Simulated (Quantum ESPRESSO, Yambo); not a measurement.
# SnS2 (P-3m1): Bethe-Salpeter spectra with Yambo, part 2 of 2

Aim: the absorption spectrum of SnS2 (P-3m1) with electron-hole interaction, and what each part of the kernel does.

Quantum ESPRESSO 7.5 and Yambo 5.3.0; PBE and many-body steps on it, plane waves. Known limits of the many-body steps: not at the basis limit; no spin-orbit coupling; bindings not settled in the k mesh.

So far. Step 10 (Finite momentum (q 3)): The lowest state lies at 2.370 eV.

### 11. RPA with local fields (no direct term) (continued)

The ε₂ has structure finer than the step of the table below, so its rows give means over 0.25 eV, whole bins alone (the curve runs from 0 to 8 eV). Peaks (eV: height): BSE 3.400: 6.67, 4.850: 15.4, 5.200: 13.4, 5.950: 13.9, 7.050: 9.18; no electron-hole interaction 3.400: 7.38, 4.750: 21.4, 5.950: 16.1, 7.850: 9.12.

Field along x; broadening 0.1 eV; transition window only. Limits: finite bands, cutoff and mesh; no spin-orbit coupling. Table of ε₂ by photon energy; means over each step:

```
photon energy (eV)     BSE  no electron-hole interaction
              0.25  0.0600                        0.0672
              0.50  0.0670                        0.0752
              0.75  0.0755                        0.0850
              1.00  0.0861                        0.0972
              1.25  0.0996                         0.113
              1.50   0.117                         0.133
              1.75   0.142                         0.161
              2.00   0.180                         0.203
              2.25   0.247                         0.278
              2.50   0.436                         0.477
              2.75    1.40                          1.46
              3.00    1.29                          1.39
              3.25    3.32                          3.63
              3.50    5.06                          5.76
              3.75    3.85                          4.60
              4.00    3.94                          4.88
              4.25    5.15                          6.45
              4.50    5.52                          7.87
              4.75    13.0                          18.9
              5.00    13.2                          15.8
              5.25    12.0                          13.4
              5.50    9.91                          11.1
              5.75    11.2                          13.3
              6.00    12.4                          14.2
              6.25    9.73                          12.7
              6.50    9.96                          12.0
              6.75    7.70                          8.94
              7.00    8.42                          10.2
              7.25    8.19                          7.16
              7.50    6.78                          6.66
              7.75    7.69                          8.30
```

### 12. Window without empty bands

bse10.in reads:

```
optics
bss
bse
em1s
dipoles
rim_cut
RandQpts= 1000000
RandGvec= 1 RL
Chimod= "HARTREE"
BSKmod= "SEX"
BSEmod= "resonant"
BSSmod= "d"
BSENGexx= 30 Ry
BSENGBlk= 6 Ry
% BSEQptR
 1 | 1 |
%
% BSEBands
 16 | 17 |
%
% BEnRange
 0 | 6 | eV
%
% BDmRange
 0.1 | 0.1 | eV
%
BEnSteps= 121
% BLongDir
 1 | 0 | 0 |
%
% BndsRnXs
 1 | 63 |
%
NGsBlkXs= 6 Ry
% LongDrXs
 1 | 1 | 1 |
%
% KfnQP_E
 0.926 | 1.0 | 1.0 |
%
WRbsWF
```

Run with:

```sh
> OMP_NUM_THREADS=1 mpirun -n 4 yambo -F bse10.in -J bse10,bse3_W -C bse10 > bse10.log
```

The run stopped with an error.

The program's words: [ERROR] STOP signal received while in[08.01.01] Transition pre-analysis @q1 [ERROR] The whole BSE has zero dimension !

The fault put into this input: window without empty bands.

### 13. The runs together

```
                                   run   mesh  transitions  broadening (eV)  direct gap (eV)  lowest state (eV)  binding (eV)  mesh cell's term (eV)  tallest peak (eV)  height
                              excitons  6×6×4         2880              0.1            2.811              2.483         0.328                  0.244               4.35    33.7
            triplet (no exchange term)  6×6×4         2880              0.1            2.811              2.441         0.370                  0.244                  -       -
                         field along z  6×6×4         2880              0.1            2.811                  -             -                      -               2.90    8.13
                   beyond Tamm-Dancoff  6×6×4         2160              0.1            2.811              2.484         0.328                  0.244               4.30    31.6
                 finite momentum (q 2)  6×6×4         2880              0.1                -              2.372             -                      -               3.40    6.72
                 finite momentum (q 3)  6×6×4         2880              0.1                -              2.370             -                      -               4.05    2.81
RPA with local fields (no direct term)  6×6×4         2880              0.1            2.811                  -             -                      -               4.85    15.4
```

### 14. Summary of results

| Item | Value |
| --- | --- |
| excitons | lowest state 2.483 eV (not settled in the k mesh) |
| triplet (no exchange term) | lowest state 2.441 eV (not settled in the k mesh) |
| field along z | tallest peak 2.9 eV |
| beyond Tamm-Dancoff | lowest state 2.484 eV (not settled in the k mesh) |
| finite momentum (q 2) | lowest state 2.372 eV (not settled in the k mesh) |
| finite momentum (q 3) | lowest state 2.370 eV (not settled in the k mesh) |
| RPA with local fields (no direct term) | tallest peak 4.8 eV |

**Reading.** On the 6×6×4 mesh the lowest exciton lies at 2.483 eV, 0.328 eV below the direct gap; one cell of the mesh carries a screened Coulomb term of 0.24 eV by a cubic estimate, rough for this lattice, so this binding is not shown settled. That state is dark or weak; the first strong one lies at 2.617 eV. Bindings below are those of the lowest state. Triplet (no exchange term), against «excitons (6×6×4)»: the lowest state moves by −0.041 eV (keys changed: BSENGexx, BEnSteps and BEnRange). Triplets are dark. Field along z, against «excitons (6×6×4)»: the tallest peak goes from 4.35 eV to 2.90 eV (keys changed: BSSmod, BLongDir and BSHayTrs). Beyond Tamm-Dancoff, against «excitons (6×6×4)»: the lowest state stays within 0.01 eV (keys changed: BSEBands, BSEmod, BEnSteps, BEnRange and the band window). Finite momentum (q 2), against «excitons (6×6×4)»: the lowest state moves by −0.111 eV (keys changed: BSEQptR, BEnSteps and BEnRange). Finite momentum (q 3), against «excitons (6×6×4)»: the lowest state moves by −0.112 eV (keys changed: BSEQptR, BEnSteps and BEnRange). RPA with local fields (no direct term), against «excitons (6×6×4)»: the tallest peak goes from 4.35 eV to 4.85 eV (keys changed: BSKmod, BSSmod and BSHayTrs). Lines within a few meV of each other can be one level split by numerical noise, or distinct levels. Screening is static and electronic alone, and only transitions inside the band window count. The many-body steps are scalar-relativistic: spin-orbit coupling is not in them.

[Paths, hosts, dates, memory and timing lines, banners, echoed tables and standing remarks are left out of the program output.]

[Logs are printed without paths, hosts, clocks, repeated set-up lines and the standing remarks that a program may print on its own settings, such as how far it seeks lower states.]

[Runs of the session that timed out or met a known fault of the program may be left out.]

[Hosts, paths, dates, database ids (printed as entryN), source tags and the programs' standing remarks are cut or masked in the printed files.]
